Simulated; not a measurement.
# Ge_B (−1) in a 54-atom cell of BP (F-43m), part 2 of 2

One charge state (−1) of a substitutional impurity in BP (F-43m), run in a cell of 54 host atoms with 1 B taken out and 1 Ge put in.

Plane-wave PAW DFT, r2SCAN; relaxation and single points of a defect supercell at fixed charge in a uniform background.

So far: The structure; Relaxation, r2SCAN.

**3. Levels and charges at this geometry**

Level of this step: plane-wave PAW DFT, r2SCAN; single point of a charged defect supercell on the structure relaxed with r2SCAN; PAW set soft_1.

This run also reports how far each state near the gap is spread, and the spin density at the nuclei.

qm1_M2.point/input.yaml

```yaml
crystal:
  checkpoint: "../qm1_M2.relax.run"
  host: checkpoint
total_charge: -1
basis:
  ecutwfc: 500
  xc_grid: 2
hamiltonian:
  xc: r2scan
  pseudopotentials: { kind: paw, paw: { folder: soft_1 } }
kpoints:
  mp_grid: { grid: [2, 2, 2], shift: [0.5, 0.5, 0.5] }
magnetization:
  spin_polarized: true
  initial_magnetization: 2
  spin_locking: { lock_magnetization: hard }
scf:
  occupations: { method: fixed }
  max_iter: 60
output:
  forces: true
  eigenvalues: true
  charged_corrections:
    epsilon: 9.31
    static_epsilon: 9.42
    defect_position: [0.666667, 0.333333, 0.666667]
  eigenstates: { localisation: true }
  populations: true
  efg: {}
checkpoint:
  read: "../qm1_M2.relax.run"
  write: "../qm1_M2.point.run"
  compress: false
  write_wavefunctions: false
  write_every: 100000
```

Launch:

```console
dft run input.yaml --threads 4 --pin off --max-ram 7536MiB --backend cpu --events-out ev --progress --plain --runs-dir out
```

Numbers of over 12 decimals in the logs are rounded to 6 here.

The log of the run:

```text
[...]
crystal.checkpoint: the structure is that of <dir>, a `relax` run, at its step 9: its result, under r2scan at a charge of -1 e; 54 atoms read, 0 with a starting moment; crystal.structure_sha256 for this input is
[...]
Crystal: 54 atoms, lattice volume = 630.129 Å³
Basis set: ecut = 500 eV, 16049 PW (Γ), exchange–correlation on 144×144×144 points (8 copies of the dense FFT grid, shifted against one another)
Bands: 169, of which v1, the nominal top of the filled ones, is band 114 counted from 1 (113 counted from 0)
Symmetry: 1 space group operations
[...]
k-points: 4 of 8 (time reversal used)
[...]
Stability of the state it starts from, as read at its close in the collinear treatment: not read, because the mixer in use, unlike msr1, does not test its closes by its own steps (another_mixer); its run was given moments
Starting moments: Σ|m| = 2 μB on 54 of 54 sites; this step starts from the density that it was given
[...]
SCF iter   1: F=—  HF=-28881.660904 eV  |F-HF|=—  |Δ(HF+E_count)|=         —  Δρ=1.51e-7 (↑1.51e-7 ↓1.38e-7)  dr2=6.11e-10  dr2_τ=2.01e-12  dr2_m=6.28e-12  M=2.000 μB ∫|m|=2.023 μB  β_m=1.20  ethr=1.00e-12  ⟨swp⟩=3.5  Hψ=3193  notcnv=0
[...]
SCF iter   2: F=-28881.660904 eV  HF=-28881.660904 eV  |F-HF|=0.00e0  |Δ(HF+E_count)|=  6.18e-11  Δρ=1.13e-7 (↑1.13e-7 ↓1.10e-7)  dr2=4.26e-10  dr2_τ=1.16e-12  dr2_m=2.71e-13  M=2.000 μB ∫|m|=2.023 μB  ethr=1.00e-12  ⟨swp⟩=1.0  Hψ=1384  notcnv=0
SCF 1 converged in 2 iterations: F = -28881.660904 eV  dr2 = 4.26e-10
[...]
this state was not tested for a lower state beside it, because the mixer in use, unlike msr1, does not test its closes by its own steps (another_mixer; see scf.mixing.algorithm and scf.lower_state_search)
SCF converged after 2 iterations
Magnetization: 2.0000 μB (115.0000 up, 113.0000 down)
Absolute magnetization: 2.0148 μB (∫|ρ↑−ρ↓|, with the PAW one-centre terms)
[...]
Per-site moments (μB) at R_I (Å): [(0.010766, 0.808751), (0.00963093, 0.798480), (0.00881265, 0.808982), [... 51 left out ...]
Free energy (F): -28881.660904 eV
[...]
Internal energy: -28881.660904 eV  (E = F + TS)
E sigma→0 (E₀):  -28881.660904 eV
Fermi energy:    11.465113 (↑ 11.831692, ↓ 9.272397) eV
[...]
--- Forces (eV/Å), atoms counted from 1 ---
  atom   1  B      0.00064424    -0.00011284    -0.00094637
  atom   2  P      0.00056101    -0.00169554     0.00054155
  [... 2 atoms left out ...]
  atom   5  B      0.00057003     0.00070003     0.00180639
  [... 5 atoms left out ...]
  atom  11  B     -0.00159633    -0.00011995     0.00117715
  [... 10 atoms left out ...]
  atom  22  P     -0.00026495    -0.00139631     0.00127937
  [... 1 atom left out ...]
  atom  24  P     -0.00003423    -0.00023753     0.00080140
  [... 3 atoms left out ...]
  atom  28  P      0.00025790    -0.00138889     0.00210278
  [... 6 atoms left out ...]
  atom  35  B      0.00029563    -0.00123644     0.00065386
  [... 1 atom left out ...]
  atom  37  B     -0.00084769    -0.00019445    -0.00045650
  [... 2 atoms left out ...]
  atom  40  P      0.00142403    -0.00185310    -0.00247088
  [... 2 atoms left out ...]
  atom  43  B     -0.00055265     0.00077673     0.00059057
  [... 3 atoms left out ...]
  atom  47  Ge     0.00070489     0.00440487    -0.00264946
  [... 7 atoms left out ...]
  max |Σ_I F_I| component: 7.21e-4 eV/Å
--- PAW observables at the nuclei: V_zz in 10²¹ V/m², potentials from the cell's mean, atoms counted from 1 ---
  [... 8 lines on atoms farther from the defect left out ...]
  atom   5  B  V_zz =    -0.203747   η = 0.6354   by run symmetry: allowed
            electrostatic potential = -326.220899 V   contact ρ = 485.133518 e/Å³   contact ρ_s (e/Å³): all electrons +0.134314, valence +0.125923
  [... 10 lines on atoms farther from the defect left out ...]
  atom  11  B  V_zz =    +0.205451   η = 0.8169   by run symmetry: allowed
[...]
atom  22  P  V_zz =    +2.380040   η = 0.0130   by run symmetry: allowed
[...]
atom  24  P  V_zz =    +2.227758   η = 0.0698   by run symmetry: allowed
[...]
atom  28  P  V_zz =    +2.185532   η = 0.0687   by run symmetry: allowed
[...]
atom  35  B  V_zz =    -0.201766   η = 0.6853   by run symmetry: allowed
[...]
atom  37  B  V_zz =    -0.204357   η = 0.6012   by run symmetry: allowed
[...]
atom  40  P  V_zz =    +2.209924   η = 0.0691   by run symmetry: allowed
[...]
atom  43  B  V_zz =    +0.197604   η = 0.8942   by run symmetry: allowed
[...]
atom  47  Ge V_zz =    +0.723821   η = 0.8267   by run symmetry: allowed
[...]
--- Charged-cell corrections in eV (Makov–Payne, q = -1.000 e, ε = 9.310 of the electrons, 9.420 with the ions) ---
[...]
E_corr1          = +0.260537  (monopole, q²α_M/2εL)
  F Makov-Payne    = n/a  (the rows are of the electrons' constant alone; dft place-levels tells what screens the charge)
[...]
--- Band table (eV; the first three rows and the last of 8) ---
[...]
[... further k-points left out ...]
--- Löwdin populations: 54 sites ---
  site symbol       q [e]    m [muB]
     0      B      3.6609     0.0312
     1      P      4.2905     0.0270
  [... 2 atoms left out ...]
     4      B      3.6706     0.0255
  [... 5 atoms left out ...]
    10      B      3.6722     0.0305
  [... 10 atoms left out ...]
    21      P      4.4146     0.0680
  [... 1 atom left out ...]
    23      P      4.4028     0.0615
  [... 3 atoms left out ...]
    27      P      4.4007     0.0578
  [... 6 atoms left out ...]
    34      B      3.6703     0.0253
  [... 1 atom left out ...]
    36      B      3.6714     0.0267
  [... 2 atoms left out ...]
    39      P      4.4017     0.0599
  [... 2 atoms left out ...]
    42      B      3.6722     0.0307
  [... 3 atoms left out ...]
    46     Ge     13.9026     0.0873
  [... 7 atoms left out ...]
  spilling = 0.009464 (of n_electrons = 228.000000)
```

Wall time 55 s (4 threads of Arm Neoverse V1, shared host); peak memory 3.1 GiB.

States next to the filling edge at the first k-point, on the run's own zero (eigenstates.tsv). The participation number counts the atoms that a state is spread over, of 54; bands count from 0.

| spin | band | energy (eV) | occupation | participation | largest share on | share |
| --- | --- | --- | --- | --- | --- | --- |
| down | 107 | 7.982 | 1.00 | 42.8 | B15 | 0.05 |
| down | 108 | 8.329 | 1.00 | 46.9 | P28 | 0.04 |
| down | 109 | 8.337 | 1.00 | 46.6 | P24 | 0.04 |
| down | 110 | 8.494 | 1.00 | 52.4 | Ge47 | 0.03 |
| down | 111 | 9.265 | 1.00 | 52.2 | B35 | 0.03 |
| down | 112 | 9.272 | 1.00 | 52.1 | B25 | 0.03 |
| down | 113 | 11.098 | 0.00 | 47.8 | Ge47 | 0.04 |
| down | 114 | 11.277 | 0.00 | 52.9 | Ge47 | 0.03 |
| down | 115 | 11.278 | 0.00 | 52.9 | Ge47 | 0.03 |
| down | 116 | 11.581 | 0.00 | 50.7 | P28 | 0.03 |
| down | 117 | 11.583 | 0.00 | 50.6 | P24 | 0.03 |
| up | 109 | 8.292 | 1.00 | 47.3 | P24 | 0.04 |
| up | 110 | 8.447 | 1.00 | 52.6 | Ge47 | 0.03 |
| up | 111 | 9.232 | 1.00 | 52.4 | B35 | 0.03 |
| up | 112 | 9.234 | 1.00 | 52.3 | B25 | 0.03 |
| up | 113 | 10.954 | 1.00 | 45.2 | Ge47 | 0.05 |
| up | 114 | 11.179 | 1.00 | 51.9 | Ge47 | 0.03 |
| up | 115 | 11.203 | 0.00 | 52.1 | Ge47 | 0.03 |
| up | 116 | 11.497 | 0.00 | 50.0 | P24 | 0.03 |
| up | 117 | 11.512 | 0.00 | 50.5 | P28 | 0.03 |
| up | 118 | 11.523 | 0.00 | 48.2 | Ge47 | 0.05 |
| up | 119 | 11.676 | 0.00 | 52.0 | P14 | 0.03 |

Under r2SCAN at the first k-point of a 2×2×2 shifted mesh, the highest filled state is spin up, spread over 52 of 54 atoms, and the lowest empty one, 0.08 eV below it, is spin down, spread over 48 of 54 atoms.

Valence electrons by atom (Löwdin), nearest atoms first, with the excess over far atoms of the same element, which can also hold differences between inequivalent host sites (the log counts sites from 0):

| atom | distance from the centre (Å) | electrons | excess |
| --- | --- | --- | --- |
| Ge47 | 0.01 | 13.903 | - |
| P28 | 2.20 | 4.401 | 0.098 |
| P22 | 2.20 | 4.415 | 0.112 |
| P40 | 2.21 | 4.402 | 0.099 |
| P24 | 2.21 | 4.403 | 0.100 |
| B43 | 3.24 | 3.672 | 0.015 |
| B35 | 3.24 | 3.670 | 0.014 |
| B11 | 3.25 | 3.672 | 0.015 |

The atoms' spheres hold 0.58 of the 2 μB, none over 0.04 μB.

Contact couplings A = (2/3) μ0 ge μB gN μN ρs / (2S h), for each element's most abundant magnetic isotope:

| atom | isotope | distance from the centre (Å) | contact spin density (e/Å³) | A (MHz) |
| --- | --- | --- | --- | --- |
| P22 | 31P | 2.20 | 0.791 | 106.1 |
| Ge47 | 73Ge | 0.01 | 7.10 | -82.3 |
| P20 | 31P | 4.94 | 0.585 | 78.5 |
| P4 | 31P | 4.94 | 0.539 | 72.3 |
| P34 | 31P | 4.94 | 0.489 | 65.6 |
| P44 | 31P | 3.76 | 0.442 | 59.3 |
| P18 | 31P | 5.89 | 0.430 | 57.7 |
| P12 | 31P | 3.76 | 0.414 | 55.6 |
| P50 | 31P | 5.89 | 0.393 | 52.7 |
| P48 | 31P | 5.89 | 0.392 | 52.6 |

From the caveats of place-levels on the r2SCAN run of this state at a 2×2×2 shifted mesh, each cut to its opening words:

- charge −1 (2 μB): it parts from the run at its places by a charge that spreads by about 2.5 Å along one vector (1.4 Å or more is wide), by its potential at epsilon 9.31, taken [...]
- charge −1 (2 μB): its moments are held at its close (magnetization.spin_locking), by a field of 0.366 eV a Bohr magneton, and its energy and levels are of the state that this [...]
- charge −1 (2 μB): filled levels lie above empty ones at the fixed electron count
- charge −1 (2 μB): flagged: stability check not made

**4. Results**

```yaml
charge: −1
total_moment: 2.00 μB, locked in the input
energy_over_the_lowest_state_of_this_charge_uncorrected: 0.64 eV
energy_gained_in_the_first_finished_relaxation_of_this_state_as_set_up: 5.25 eV, from the randomly displaced start
largest_displacement_from_the_ideal_sites: 0.24 Å
neighbours_of_ge47: P 2.20, P 2.20, P 2.21, P 2.21, B 3.24, B 3.24, B 3.24, B 3.24, B 3.24, B 3.24, B 3.25, B 3.25, B 3.25, B 3.25 Å
move_of_ge47_off_its_site: 0.01 Å
highest_filled_state_at_the_first_k_point: spin up, spread over 52 of 54 atoms
lowest_empty_state_at_the_first_k_point: 0.08 eV below it, spin down, spread over 48 of 54 atoms
```

At charge −1 the cell relaxes by 5.25 eV from its start (a figure that depends in part on that start) in its first finished relaxation; after the last one (r2SCAN) atoms stand up to 0.24 Å from the ideal sites; at the first k-point the highest filled state is spread over 52 of 54 atoms and the lowest empty one lies 0.08 eV below it. place-levels (r2SCAN) holds charge −1 at 0 μB (lowest) and 2 μB (0.63 eV over the lowest), and puts (0/−1) at 1.44 eV (with band filling) above the valence top, with a gap of 1.41 eV. Another run of this charge, with another spin or start, lies 0.64 eV lower under r2SCAN at a 2×2×2 shifted mesh, so this is not the ground state. The energy fell by 5.248 eV from the randomly displaced start; against the sites as typed, P24 ends farthest off, by 0.24 Å. Under r2SCAN the spin or a carrier reads as spread out; as far as it is, those hyperfine couplings shrink as the cell grows and aren't those of a centre alone. Keep in mind: r2SCAN makes the gap too small and tends to spread out bound carriers.

[Logs are printed without paths, hosts, clocks, repeated set-up lines and the standing remarks that a program may print on its own settings, such as how far it seeks lower states.]

[Hosts, paths, dates, database ids (printed as entryN), source tags and the programs' standing remarks are cut or masked in the printed files.]

[A defect's name tells the site on which it was built; relaxed atoms can leave that site.]

[For some hosts the program warned that the k-mesh of the response run may be too coarse for force constants and the static dielectric constant; such warnings are not shown here.]
